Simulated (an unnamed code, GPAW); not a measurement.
# Cost against accuracy in the optics of PtI2 (model structure), part 2 of 2

Aim: to see which settings the spectrum of PtI2 (model structure) depends on, and what each costs. The cell was made here by substitution or stacking, whether or not such a phase is known. The cell is first relaxed with the unnamed code.

GPAW 26.7.0; DFT, PBE, plane-wave PAW (GPAW data sets), scalar-relativistic, RPA, optical limit.

So far. Step 3 (Ground state): There are states at the Fermi level within the smearing, so the occupations stay smeared and the carriers get a Drude term.

## Step 7: Dielectric function on the coarser mesh, 12×12×1

This step: DFT, PBE, plane-wave PAW (GPAW data sets), scalar-relativistic, RPA, optical limit (GPAW 26.7.0).

df.py reads:

```python
from gpaw.response.df import DielectricFunction

df = DielectricFunction('full.gpw', frequencies={'type': 'nonlinear', 'domega0': 0.03, 'omega2': 8},
                        ecut=50,
                        eta=0.05,
                        nbands=57,
                        truncation='2D',
                        rate=0.03,
                        txt='df.txt')
for direction in ['x']:
    df.get_polarizability(xc='RPA', direction=direction, filename=f'df_{direction}.csv')
```

The run is started by

```sh
> OMP_NUM_THREADS=1 python df.py
```

Numbers of over 12 decimals in the logs are rounded to 6 here.

What it wrote:

```text
Using integrator: PointIntegrator
NonLinearFrequencyDescriptor(from 0.000 to 71.584 eV, 508 points)
Nonperiodic BCs:  [False False  True]
Using integrator: PointIntegrator
NonLinearFrequencyDescriptor(from 0.000 to 71.584 eV, 508 points)
Nonperiodic BCs:  [False False  True]
Using integrator: PointIntegrator

Calculating chi0 body with:
    Ground state adapter containing:
    Number of spins: 1
    Number of kpoints: 144
    Number of irreducible kpoints: 19
    Number of completely occupied states: 14
    Number of partially occupied states: 16

[...]
Integral kind: spectral function wings

Calculating drude chi0 with:
    Number of frequency points:508
    Plasma frequency decay rate: 0.03 eV

    Ground state adapter containing:
    Number of spins: 1
    Number of kpoints: 144
    Number of irreducible kpoints: 19
    Number of completely occupied states: 14
    Number of partially occupied states: 16

Symmetries of q_c:
    Direct symmetries (Uq -> q): 12
    Indirect symmetries (TUq -> q): 0
In total 12 allowed symmetries.

19 groups of equivalent kpoints. 86.805556% reduction.

Integral kind: intraband
Plasma frequency:
[[1.99-0.j 0.  -0.j 0.  +0.j]
 [0.  -0.j 1.99-0.j 0.  +0.j]
 [0.  -0.j 0.  +0.j 0.04+0.j]]
```

The sum runs over mesh points 0.15 Å⁻¹ apart with no interpolation, so peaks are partly noise of the mesh, and the Drude plasma energy, a sum over the Fermi surface, isn't converged.

The absorbance of the free sheet has structure finer than the step of the table below, so its rows give means over 0.5 eV, whole bins alone (the curve runs from 0.305 to 17.3 eV). Peaks (eV: height): base run 0.37: 16.5, 4.98: 16.3, 7.15: 9.46, 9.09: 10.2, 10.10: 10.6, 10.95: 10.3, 14.22: 6.76; dielectric function on the coarser mesh, 12×12×1 0.37: 17.9, 4.84: 17.4, 5.12: 17.1, 6.87: 9.08, 9.22: 9.82, 10.10: 10.7, 10.95: 10.4.

The runs together. Table of absorbance of the free sheet by photon energy; means over each step:

```
photon energy (eV)  base run (%)  dielectric function on the coarser mesh, 12×12×1 (%)
               1.0         0.872                                                 0.799
               1.5          1.00                                                 0.937
               2.0          4.44                                                  4.51
               2.5          5.31                                                  5.24
               3.0          3.88                                                  3.90
               3.5          5.06                                                  4.95
               4.0          1.69                                                  1.73
               4.5          9.92                                                  9.84
               5.0          15.5                                                  15.5
               5.5          8.03                                                  7.30
               6.0          5.93                                                  6.65
               6.5          6.57                                                  6.22
               7.0          8.06                                                  8.13
               7.5          7.35                                                  7.32
               8.0          6.30                                                  6.39
               8.5          5.96                                                  5.82
               9.0          8.69                                                  8.71
               9.5          8.13                                                  8.27
              10.0          9.47                                                  9.41
              10.5          8.31                                                  8.37
              11.0          9.14                                                  9.20
              11.5          7.26                                                  7.09
              12.0          6.53                                                  6.60
              12.5          6.49                                                  6.53
              13.0          5.10                                                  5.04
              13.5          4.47                                                  4.49
              14.0          5.63                                                  5.57
              14.5          5.85                                                  5.78
              15.0          4.82                                                  4.95
              15.5          4.23                                                  4.11
              16.0          3.97                                                  4.06
              16.5          4.02                                                  4.04
              17.0          4.07                                                  3.94
```

## Step 8: Outcome

What this shows: The carriers' damping of 0.03 eV is typed, not computed; it shapes the response at the lowest energies. The run has no spin polarisation; magnetic order or correlation, untested here, could change the spectrum. Spin-orbit coupling is left out although heavy atoms are present. The curves end at 17 eV, about where the summed bands run out. GPAW gives the polarisability directly, with the Coulomb interaction cut off across the sheet. In this version of GPAW the matrix elements of the optical limit are incomplete, which can lower ε − 1 by up to a tenth where first-row anions or d states rule, and shift it by more in d metals. GPAW's carrier term has the form −ωp²/(ω + i·rate)², which damps like twice the rate and fails at low energy, so the curves leave the lowest energies out. In the base run the sum runs over mesh points 0.07 Å⁻¹ apart with no interpolation, so peaks are partly noise of the mesh, and the Drude plasma energy, a sum over the Fermi surface, isn't converged.

[Machine, clock and banner lines and Python warnings are left out of the logs.]

[Logs are printed without paths, hosts, clocks, repeated set-up lines and the standing remarks that a program may print on its own settings, such as how far it seeks lower states.]

[Hosts, paths, dates, database ids (printed as entryN), source tags and the programs' standing remarks are cut or masked in the printed files.]
